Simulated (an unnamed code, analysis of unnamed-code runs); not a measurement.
# A hop of H in Li9S3N (Pm-3m), charge 0, part 2 of 4

Aim: the barrier of one jump in Li9S3N (Pm-3m) at charge 0: H transfer from N to Li. The model is a cell of 104 host atoms with 1 H put in; H is the atom that moves.

unnamed code; plane-wave PAW DFT, PBEsol; nudged elastic band between two relaxed defect structures.

So far: The structure; Relaxation of the start point, charge 0.

## 3. Relaxation of the end point, charge 0

Level of this step: plane-wave PAW DFT, PBEsol; relaxation of all atoms of a defect supercell (unnamed code).

The end point is relaxed in the same cell and settings, so that the two energies compare. Atoms more than 3.2 Å from the middle of the hop start where the first relaxation left them, the nearer ones on or close to their ideal places, with small random displacements.

q0_M1.end/input.yaml reads:

```yaml
crystal:
  lattice:
    - [10.90945599, 0.0, 0.0]
    - [0.0, 10.90945599, 0.0]
    - [0.0, 0.0, 10.90945599]
  atoms:
    - { symbol: Li, position: [0.3910167, 0.10742566, 0.39227893] }
    - { symbol: Li, position: [0.10742056, 0.10730123, 0.10743467] }
    - { symbol: Li, position: [0.39151863, 0.39151863, 0.39151863] }
    - { symbol: Li, position: [0.10869003, 0.39205027, 0.10738548] }
    - { symbol: Li, position: [0.39195964, 0.10769363, 0.10790323] }
    - { symbol: Li, position: [0.39104666, 0.39209912, 0.10768095] }
    - { symbol: Li, position: [0.24411153, 0.24377912, 0.24396623] }
    - { symbol: Li, position: [0.11029857, 0.3921456, 0.39231331] }
    - { symbol: Li, position: [0.10861535, 0.1071756, 0.39217335] }
    - { symbol: S, position: [0.24947439, 0.2488418, 0.00018196] }
    - { symbol: S, position: [0.00050075, 0.24993327, 0.25010017] }
    - { symbol: S, position: [0.24945652, -3.76e-06, 0.24903373] }
    - { symbol: "N", position: [-0.00106206, -1.17e-05, 0.00017521] }
    - { symbol: Li, position: [0.39174682, 0.10780475, 0.89282524] }
    - { symbol: Li, position: [0.10894303, 0.1073832, 0.60800029] }
    - { symbol: Li, position: [0.39051759, 0.39163979, 0.89306077] }
    - { symbol: Li, position: [0.11072387, 0.39214112, 0.60737604] }
    - { symbol: Li, position: [0.3912069, 0.10726749, 0.60863285] }
    - { symbol: Li, position: [0.39151863, 0.39151863, 0.60848137] }
    - { symbol: Li, position: [0.2439366, 0.24406882, 0.75605041] }
    - { symbol: Li, position: [0.10816047, 0.39183847, 0.89251583] }
    - { symbol: Li, position: [0.10705499, 0.10701231, 0.89257269] }
    - { symbol: S, position: [0.25138385, 0.24844872, 0.50038891] }
    - { symbol: S, position: [0.00052299, 0.24986655, 0.7501978] }
    - { symbol: S, position: [0.24943321, -0.00013707, 0.75126631] }
    - { symbol: "N", position: [-0.00049396, -3.0e-05, 0.50014302] }
    - { symbol: Li, position: [0.39151863, 0.60848137, 0.39151863] }
    - { symbol: Li, position: [0.1089458, 0.60788824, 0.1075288] }
    - { symbol: Li, position: [0.39053007, 0.89282577, 0.3918437] }
    - { symbol: Li, position: [0.10710486, 0.89241766, 0.1072002] }
    - { symbol: Li, position: [0.39118738, 0.6084403, 0.10747901] }
    - { symbol: Li, position: [0.39177975, 0.89260277, 0.10801531] }
    - { symbol: Li, position: [0.24399125, 0.75579819, 0.2442762] }
    - { symbol: Li, position: [0.10816073, 0.89230853, 0.39202305] }
    - { symbol: Li, position: [0.11067177, 0.60720035, 0.39226877] }
    - { symbol: S, position: [0.24942736, 0.75109689, 2.899e-05] }
    - { symbol: S, position: [0.00045561, 0.7500171, 0.25005609] }
    - { symbol: S, position: [0.25135338, 0.50018899, 0.24860543] }
    - { symbol: "N", position: [-0.00049892, 0.49996068, 0.00016497] }
    - { symbol: Li, position: [0.39088016, 0.60834575, 0.89322043] }
    - { symbol: Li, position: [0.11126547, 0.60747789, 0.60762344] }
    - { symbol: Li, position: [0.39151051, 0.89230228, 0.89252433] }
    - { symbol: Li, position: [0.10845822, 0.89210205, 0.60753224] }
    - { symbol: Li, position: [0.39151863, 0.60848137, 0.60848137] }
    - { symbol: Li, position: [0.3909132, 0.89302254, 0.60856264] }
    - { symbol: Li, position: [0.24365655, 0.75632478, 0.75653826] }
    - { symbol: Li, position: [0.1067883, 0.89256802, 0.89277052] }
    - { symbol: Li, position: [0.10840754, 0.60733365, 0.89223353] }
    - { symbol: S, position: [0.25126712, 0.75151529, 0.49999483] }
    - { symbol: S, position: [0.0005656, 0.75003547, 0.75018517] }
    - { symbol: S, position: [0.25, 0.5, 0.75] }
    - { symbol: "N", position: [0.00051897, 0.49995891, 0.50014644] }
    - { symbol: Li, position: [0.89115074, 0.10821883, 0.39240776] }
    - { symbol: Li, position: [0.60977946, 0.107777, 0.10793858] }
    - { symbol: Li, position: [0.89120022, 0.39220412, 0.39243543] }
    - { symbol: Li, position: [0.60935328, 0.39177699, 0.10743166] }
    - { symbol: Li, position: [0.8910304, 0.10795621, 0.10814766] }
    - { symbol: Li, position: [0.89122763, 0.39220846, 0.10840835] }
    - { symbol: Li, position: [0.75236077, 0.24790375, 0.24812421] }
    - { symbol: Li, position: [0.61112044, 0.38798688, 0.38815134] }
    - { symbol: Li, position: [0.60932284, 0.10723246, 0.39188807] }
    - { symbol: S, position: [0.75026025, 0.24973024, 0.00026862] }
    - { symbol: S, position: [0.50076519, 0.24910568, 0.24928298] }
    - { symbol: S, position: [0.75030141, 6.762e-05, 0.24989602] }
    - { symbol: "N", position: [0.50058935, -2.369e-05, 0.00017073] }
    - { symbol: Li, position: [0.89082946, 0.10810572, 0.89257451] }
    - { symbol: Li, position: [0.6097323, 0.10745096, 0.60815708] }
    - { symbol: Li, position: [0.89054632, 0.39184876, 0.89240368] }
    - { symbol: Li, position: [0.60848137, 0.39151863, 0.60848137] }
    - { symbol: Li, position: [0.89131002, 0.1079689, 0.60844665] }
    - { symbol: Li, position: [0.89190708, 0.39241424, 0.60832143] }
    - { symbol: Li, position: [0.75225814, 0.24816105, 0.75194438] }
    - { symbol: Li, position: [0.60903627, 0.39173257, 0.89247269] }
    - { symbol: Li, position: [0.60947, 0.1074292, 0.8921809] }
    - { symbol: S, position: [0.74899911, 0.25031619, 0.50023067] }
    - { symbol: S, position: [0.50102438, 0.24902907, 0.75103654] }
    - { symbol: S, position: [0.75024841, -7.794e-05, 0.75040907] }
    - { symbol: "N", position: [0.50032177, -3.457e-05, 0.50015963] }
    - { symbol: Li, position: [0.89186596, 0.60806878, 0.39261401] }
    - { symbol: Li, position: [0.60971545, 0.60803538, 0.10762451] }
    - { symbol: Li, position: [0.89054167, 0.89219899, 0.39206322] }
    - { symbol: Li, position: [0.60951148, 0.89201465, 0.10767883] }
    - { symbol: Li, position: [0.8913139, 0.60824417, 0.10814721] }
    - { symbol: Li, position: [0.89088026, 0.8923763, 0.10833636] }
    - { symbol: Li, position: [0.752239, 0.75178319, 0.24835725] }
    - { symbol: Li, position: [0.6090509, 0.89226376, 0.39189093] }
    - { symbol: Li, position: [0.61139654, 0.61117068, 0.38819779] }
    - { symbol: S, position: [0.75026691, 0.75021651, 0.00016456] }
    - { symbol: S, position: [0.50098394, 0.75083352, 0.24922783] }
    - { symbol: S, position: [0.7490672, 0.5000226, 0.25045312] }
    - { symbol: "N", position: [0.50032821, 0.4999685, 0.00016577] }
    - { symbol: Li, position: [0.89097061, 0.60823328, 0.89257291] }
    - { symbol: Li, position: [0.60848137, 0.60848137, 0.60848137] }
    - { symbol: Li, position: [0.89041447, 0.89211069, 0.89235106] }
    - { symbol: Li, position: [0.60920709, 0.89212332, 0.60783617] }
    - { symbol: Li, position: [0.89215953, 0.60798529, 0.6081991] }
    - { symbol: Li, position: [0.8910229, 0.89237852, 0.60843338] }
    - { symbol: Li, position: [0.75223443, 0.75191805, 0.75215048] }
    - { symbol: Li, position: [0.60929969, 0.8920754, 0.89231926] }
    - { symbol: Li, position: [0.60917543, 0.60766567, 0.8923014] }
    - { symbol: S, position: [0.74904606, 0.74958892, 0.50005548] }
    - { symbol: S, position: [0.50118802, 0.75087371, 0.75105256] }
    - { symbol: S, position: [0.74903406, 0.49984713, 0.74979262] }
    - { symbol: "N", position: [0.5, 0.5, 0.5] }
    - { symbol: H, position: [0.338133, 0.5, 0.661867] }
basis:
  ecutwfc: 420
  xc_grid: 2
hamiltonian:
  xc: pbesol
kpoints:
  mp_grid: { grid: [1, 1, 1], shift: [0.25, 0.25, 0.25] }
magnetization:
  spin_polarized: true
  initial_magnetization: 1
  spin_locking: { lock_magnetization: hard }
scf:
  occupations: { method: fixed }
  max_iter: 120
output:
  forces: true
relax:
  f_tol: 0.02
  max_steps: 70
  random_displacement: { amplitude: 0.01, seed: 7336 }
```

Run with:

```
dft run input.yaml --threads 32 --pin off --max-ram 84787MiB --backend cuda --events-out ev --progress --plain --runs-dir out --max-vram 78GiB
```

What it wrote:

```text
[... repeated set-up lines and file paths are left out, and long positions are rounded to six places ...]
[...]
Crystal: 105 atoms, lattice volume = 1298.402 Å³
Basis set: ecut = 420 eV, 25413 PW (Γ), exchange–correlation on 150×150×150 points (8 copies of the dense FFT grid, shifted against one another)
Bands: 306, of which v1, the nominal top of the filled ones, is band 201 counted from 1 (200 counted from 0)
[...]
relax step   1: F+E_penalty+E_count = -39003.79737218 eV  Δ(F+E_penalty+E_count) = +0.000e0 eV  max|allowed force component| = 2.319e0 eV/Å  Δτ_max = 0.0000 Å  (10 SCF iters, dr2 threshold 1.00e-5 eV, [...]
[...]
relax step   9: F+E_penalty+E_count = -39005.82112936 eV  Δ(F+E_penalty+E_count) = -1.355e-1 eV  max|allowed force component| = 4.860e-1 eV/Å  Δτ_max = 0.1951 Å  (7 SCF iters, dr2 threshold 1.00e-4 eV [...]
[...]
relax step  15: F+E_penalty+E_count = -39006.08781211 eV  Δ(F+E_penalty+E_count) = -3.101e-3 eV  max|allowed force component| = 1.267e-2 eV/Å  Δτ_max = 0.0383 Å  (6 SCF iters, dr2 threshold 5.14e-6 eV [...]
[...]
SCF converged after 4 iterations
[...]
```

The job ended after 15 s (1 × NVIDIA GB200 with 32 threads of Arm Neoverse V2, shared host; peak memory 1.4 GiB).

Step by step:

```
step  energy less that of the first step (eV)  largest force component (eV/Å)
   1                                   0.0000                          2.3191
   3                                  -1.0149                          0.9052
   5                                  -1.4006                          0.5164
   7                                  -1.7337                          0.4847
   9                                  -2.0238                          0.4860
  11                                  -2.2153                          0.3030
  13                                  -2.2758                          0.1094
  15                                  -2.2904                          0.0127
  16                                  -2.2904                          0.0127
```

The atoms that moved most (Å, from the sites as typed, ahead of the random displacement):

```
atom      dx      dy      dz  length
H105  -0.282  -0.002  -1.758   1.780
 Li7   0.055   0.043   0.057   0.090
Li33   0.057  -0.041   0.055   0.089
Li46   0.060  -0.042  -0.031   0.080
 S51  -0.002  -0.002   0.077   0.077
Li20   0.057   0.038  -0.028   0.074
Li44  -0.057   0.004   0.019   0.061
Li19  -0.055  -0.005   0.022   0.059
```

Neighbours of H105 at the end:

```
atom  distance (Å)
 Li3         1.868
Li44         1.869
Li27         1.869
Li19         1.869
N104         2.098
 Li8         2.726
Li35         2.734
Li41         2.741
Li17         2.744
```

Numbers from this step:

| Property | Result |
| --- | --- |
| free energy | -39006.0878 eV |
| total moment | 1 μB |
| integral of the absolute spin density | 1.093 μB |
| spin contamination | 0.003424 |
| r.m.s. move of the farther half of the atoms | 0.009238 Å |
| largest move from the ideal geometry of this structure, a common shift of the far atoms taken out | 1.798 Å |

The relaxation gained 2.290 eV and ended with a largest force component of 0.013 eV/Å. The end lies 0.442 eV above the start.

## 4. Nudged elastic band, charge 0

5 movable images are laid between the ends on a pair-potential path, which keeps atoms from colliding in the first guess. Each image feels the true force across the path and a spring force along it. The highest image is set to climb to the top of the path.

This step: plane-wave PAW DFT, PBEsol; nudged elastic band between two relaxed defect structures.

q0_M1.neb/input.yaml reads:

```yaml
crystal:
  lattice:
    - [10.90945599, 0.0, 0.0]
    - [0.0, 10.90945599, 0.0]
    - [0.0, 0.0, 10.90945599]
  atoms:
    - { symbol: Li, position: [0.39173129, 0.10738482, 0.39273089] }
    - { symbol: Li, position: [0.10813515, 0.10726039, 0.10788664] }
    - { symbol: Li, position: [0.38575473, 0.38026687, 0.38092566] }
    - { symbol: Li, position: [0.10940462, 0.39200943, 0.10783745] }
    - { symbol: Li, position: [0.39267423, 0.1076528, 0.10835519] }
    - { symbol: Li, position: [0.39176124, 0.39205829, 0.10813292] }
    - { symbol: Li, position: [0.24482612, 0.24373829, 0.24441819] }
    - { symbol: Li, position: [0.11101316, 0.39210476, 0.39276527] }
    - { symbol: Li, position: [0.10932994, 0.10713476, 0.39262531] }
    - { symbol: S, position: [0.25018898, 0.24880096, 0.00063393] }
    - { symbol: S, position: [0.00121534, 0.24989243, 0.25055214] }
    - { symbol: S, position: [0.25017111, -4.46e-05, 0.2494857] }
    - { symbol: "N", position: [-0.00034747, -5.254e-05, 0.00062717] }
    - { symbol: Li, position: [0.39246141, 0.10776391, 0.8932772] }
    - { symbol: Li, position: [0.10965762, 0.10734236, 0.60845225] }
    - { symbol: Li, position: [0.39123218, 0.39159896, 0.89351273] }
    - { symbol: Li, position: [0.11143846, 0.39210028, 0.607828] }
    - { symbol: Li, position: [0.39192149, 0.10722666, 0.60908482] }
    - { symbol: Li, position: [0.38642395, 0.38059658, 0.62065561] }
    - { symbol: Li, position: [0.24465119, 0.24402798, 0.75650237] }
    - { symbol: Li, position: [0.10887506, 0.39179764, 0.8929678] }
    - { symbol: Li, position: [0.10776958, 0.10697147, 0.89302466] }
    - { symbol: S, position: [0.25209844, 0.24840788, 0.50084088] }
    - { symbol: S, position: [0.00123758, 0.24982571, 0.75064977] }
    - { symbol: S, position: [0.2501478, -0.00017791, 0.75171828] }
    - { symbol: "N", position: [0.00022063, -7.083e-05, 0.50059498] }
    - { symbol: Li, position: [0.38638174, 0.61990665, 0.38123901] }
    - { symbol: Li, position: [0.10966039, 0.60784741, 0.10798077] }
    - { symbol: Li, position: [0.39124465, 0.89278494, 0.39229566] }
    - { symbol: Li, position: [0.10781944, 0.89237683, 0.10765216] }
    - { symbol: Li, position: [0.39190197, 0.60839946, 0.10793098] }
    - { symbol: Li, position: [0.39249434, 0.89256194, 0.10846727] }
    - { symbol: Li, position: [0.24470583, 0.75575735, 0.24472817] }
    - { symbol: Li, position: [0.10887532, 0.89226769, 0.39247501] }
    - { symbol: Li, position: [0.11138636, 0.60715951, 0.39272073] }
    - { symbol: S, position: [0.25014195, 0.75105605, 0.00048095] }
    - { symbol: S, position: [0.0011702, 0.74997626, 0.25050806] }
    - { symbol: S, position: [0.25206797, 0.50014815, 0.24905739] }
    - { symbol: "N", position: [0.00021567, 0.49991984, 0.00061694] }
    - { symbol: Li, position: [0.39159475, 0.60830491, 0.8936724] }
    - { symbol: Li, position: [0.11198006, 0.60743705, 0.6080754] }
    - { symbol: Li, position: [0.3922251, 0.89226145, 0.8929763] }
[... 6 lines left out ...]
    - { symbol: S, position: [0.25198171, 0.75147446, 0.5004468] }
    - { symbol: S, position: [0.00128019, 0.74999463, 0.75063714] }
    - { symbol: S, position: [0.25194519, 0.49973582, 0.7521933] }
    - { symbol: "N", position: [0.00123356, 0.49991807, 0.50059841] }
[... 9 lines left out ...]
    - { symbol: S, position: [0.75097484, 0.24968941, 0.00072059] }
    - { symbol: S, position: [0.50147978, 0.24906485, 0.24973495] }
    - { symbol: S, position: [0.751016, 2.679e-05, 0.25034799] }
    - { symbol: "N", position: [0.50130394, -6.453e-05, 0.0006227] }
[... 9 lines left out ...]
    - { symbol: S, position: [0.7497137, 0.25027536, 0.50068263] }
    - { symbol: S, position: [0.50173897, 0.24898823, 0.75148851] }
    - { symbol: S, position: [0.750963, -0.00011878, 0.75086103] }
    - { symbol: "N", position: [0.50103636, -7.541e-05, 0.50061159] }
[... 9 lines left out ...]
    - { symbol: S, position: [0.7509815, 0.75017567, 0.00061652] }
    - { symbol: S, position: [0.50169853, 0.75079268, 0.2496798] }
    - { symbol: S, position: [0.74978178, 0.49998176, 0.25090508] }
    - { symbol: "N", position: [0.5010428, 0.49992766, 0.00061774] }
[... 9 lines left out ...]
    - { symbol: S, position: [0.74976065, 0.74954809, 0.50050745] }
    - { symbol: S, position: [0.50190261, 0.75083287, 0.75150452] }
    - { symbol: S, position: [0.74974865, 0.49980629, 0.75024458] }
    - { symbol: "N", position: [0.50353319, 0.49978052, 0.50048117] }
    - { symbol: H, position: [0.40582213, 0.50039456, 0.50110842] }
basis:
  ecutwfc: 420
  xc_grid: 2
hamiltonian:
  xc: pbesol
kpoints:
  mp_grid: { grid: [1, 1, 1], shift: [0.25, 0.25, 0.25] }
magnetization:
  spin_polarized: true
  initial_magnetization: 1
  spin_locking: { lock_magnetization: hard }
scf:
  occupations: { method: fixed }
  max_iter: 120
output:
  forces: true
neb:
  images: 5
  f_tol: 0.04
  climbing: true
  initial_path: idpp
  max_iterations: 45
  order_check: false
  final_atoms:
[... 9 lines left out ...]
    - { symbol: S, position: [0.25047463, 0.24913475, 0.00035707] }
    - { symbol: S, position: [0.0008315, 0.24994295, 0.25046198] }
    - { symbol: S, position: [0.25045339, -3.891e-05, 0.24963967] }
    - { symbol: "N", position: [0.00019377, -5.148e-05, 0.00051292] }
[... 9 lines left out ...]
    - { symbol: S, position: [0.25007648, 0.24439917, 0.50047024] }
    - { symbol: S, position: [0.00066007, 0.24989787, 0.7505777] }
    - { symbol: S, position: [0.25046645, -8.737e-05, 0.75126318] }
    - { symbol: "N", position: [-0.00065752, -5.76e-05, 0.50045974] }
[... 12 lines left out ...]
    - { symbol: "N", position: [-0.00049526, 0.49995151, 0.00034546] }
[... 12 lines left out ...]
    - { symbol: "N", position: [0.00231035, 0.49997631, 0.5004918] }
[... 12 lines left out ...]
    - { symbol: "N", position: [0.50096662, -4.942e-05, 0.00051463] }
[... 10 lines left out ...]
    - { symbol: S, position: [0.50028681, 0.24991688, 0.7504676] }
    - { symbol: S, position: [0.7506008, -7.533e-05, 0.75064803] }
    - { symbol: "N", position: [0.50141528, -5.265e-05, 0.50047476] }
[... 9 lines left out ...]
    - { symbol: S, position: [0.75063329, 0.75001357, 0.00047327] }
    - { symbol: S, position: [0.50038265, 0.74997889, 0.25041896] }
    - { symbol: S, position: [0.75052307, 0.49991756, 0.25120537] }
    - { symbol: "N", position: [0.50140002, 0.49994063, 0.00046093] }
[... 1 line left out ...]
    - { symbol: Li, position: [0.60859953, 0.61081728, 0.61138426] }
    - { symbol: Li, position: [0.89210336, 0.89151263, 0.89209526] }
    - { symbol: Li, position: [0.60925927, 0.89134258, 0.60893171] }
    - { symbol: Li, position: [0.89422628, 0.60837439, 0.60895681] }
    - { symbol: Li, position: [0.89186464, 0.89155929, 0.60915546] }
    - { symbol: Li, position: [0.75199026, 0.75013839, 0.7507453] }
    - { symbol: Li, position: [0.60944102, 0.89153477, 0.89213848] }
    - { symbol: Li, position: [0.60923397, 0.60837872, 0.89196239] }
    - { symbol: S, position: [0.75041614, 0.74919653, 0.50054265] }
    - { symbol: S, position: [0.50021824, 0.7499431, 0.75045433] }
    - { symbol: S, position: [0.75037244, 0.49998598, 0.74976241] }
    - { symbol: "N", position: [0.5050216, 0.49994277, 0.50031429] }
    - { symbol: H, position: [0.31269603, 0.49981967, 0.49957802] }
```

What it wrote:

```text
Warning: neb: disabling space-group detection — the band's intermediate images generally break the endpoint symmetry, so the full k-mesh is solved, and no spatial operation symmetrises the density, ex [...]
[...]
Crystal: 105 atoms, lattice volume = 1298.402 Å³
Basis set: ecut = 420 eV, 25413 PW (Γ), exchange–correlation on 150×150×150 points (8 copies of the dense FFT grid, shifted against one another)
[...]
spin=Collinear: Resta preconditioning applied to the charge; magnetization (m = ρ↑ − ρ↓) channel mixes plain (no charge-response kernel on spin).
SCF iter   2: F=—  HF=-39010.803115 eV  |F-HF|=—  |Δ(HF+E_count)|=    9.48e0  Δρ=1.25e-2 (↑1.15e-2 ↓1.25e-2)  dr2=1.41e1  dr2_m=8.59e-3  M=1.000 μB ∫|m|=1.004 μB  β_m=0.44  ethr=3.10e-3  ⟨swp⟩=2.0  Hψ [...]
[...]
SCF iter  12: F=-39006.529407 eV  HF=-39006.529407 eV  |F-HF|=1.35e-8  |Δ(HF+E_count)|=   9.61e-9  Δρ=5.77e-7 (↑5.39e-7 ↓5.77e-7)  dr2=1.81e-8  dr2_m=1.42e-10  M=1.000 μB ∫|m|=1.142 μB  ethr=1.75e-11  [...]
SCF 1 converged in 12 iterations: F = -39006.529407 eV  dr2 = 1.81e-8
[...]
SCF 8 converged in 9 iterations: F = -39006.395310 eV  dr2 = 4.70e-9
[...]
SCF 14 converged in 10 iterations: F = -39006.257618 eV  dr2 = 3.09e-9
[...]
SCF 30 converged in 10 iterations: F = -39006.123840 eV  dr2 = 1.91e-10
[...]
SCF 40 converged in 9 iterations: F = -39006.057252 eV  dr2 = 1.67e-9
[...]
SCF converged after 7 iterations
[...]
```

It took 28 s on 1 × NVIDIA GB200 with 32 threads; peak memory 2.5 GiB; 1.9 min of CPU time.

The path, image by image:

```
image  path (Å)  energy (eV)    H105: x, y, z (Å)
    0     0.000       0.0000  4.427, 5.459, 5.467
    1     0.184       0.0290  4.318, 5.457, 5.463
    2     0.369       0.1850  4.177, 5.458, 5.461
    3     0.553       0.4230  4.023, 5.457, 5.462
    4     0.738       0.4720  3.860, 5.455, 5.463
    5     0.972       0.4520  3.634, 5.454, 5.460
    6     1.206       0.4410  3.411, 5.453, 5.450
```

Numbers from this step:

```yaml
free_energy: -39006.0573 eV
total_moment: 1 μB
integral_of_the_absolute_spin_density: 1.080 μB
spin_contamination: 0.002647
barrier_forward: 0.4722 eV
barrier_backward: 0.03056 eV
end_less_start: 0.4416 eV
hop_length: 1.016 Å
```

Track of the atom that was set to move:

```
image  x (Å)  y (Å)  z (Å)  nearest neighbour  distance (Å)
    0  4.427  5.459  5.467                  N         1.066
    1  4.318  5.457  5.463                  N         1.082
    2  4.177  5.458  5.461                  N         1.186
    3  4.023  5.457  5.462                  N         1.421
    4   3.86  5.455  5.463                  N         1.656
    5  3.634  5.454   5.46                 Li         1.806
    6  3.411  5.453   5.45                 Li         1.868
```

The band met its tolerance of 0.04 eV/Å after 7 iterations, with image 4 on top (the start counts as 0). H105, which moves farthest between the ends, has 1 N at 1.07 Å nearest at the start and 1 N at 1.66 Å and 4 Li at 1.77 Å at the top.

[end of part 2 of 4]

[Logs are printed without paths, hosts, clocks, repeated set-up lines and the standing remarks that a program may print on its own settings, such as how far it seeks lower states.]

[Hosts, paths, dates, database ids (printed as entryN), source tags and the programs' standing remarks are cut or masked in the printed files.]
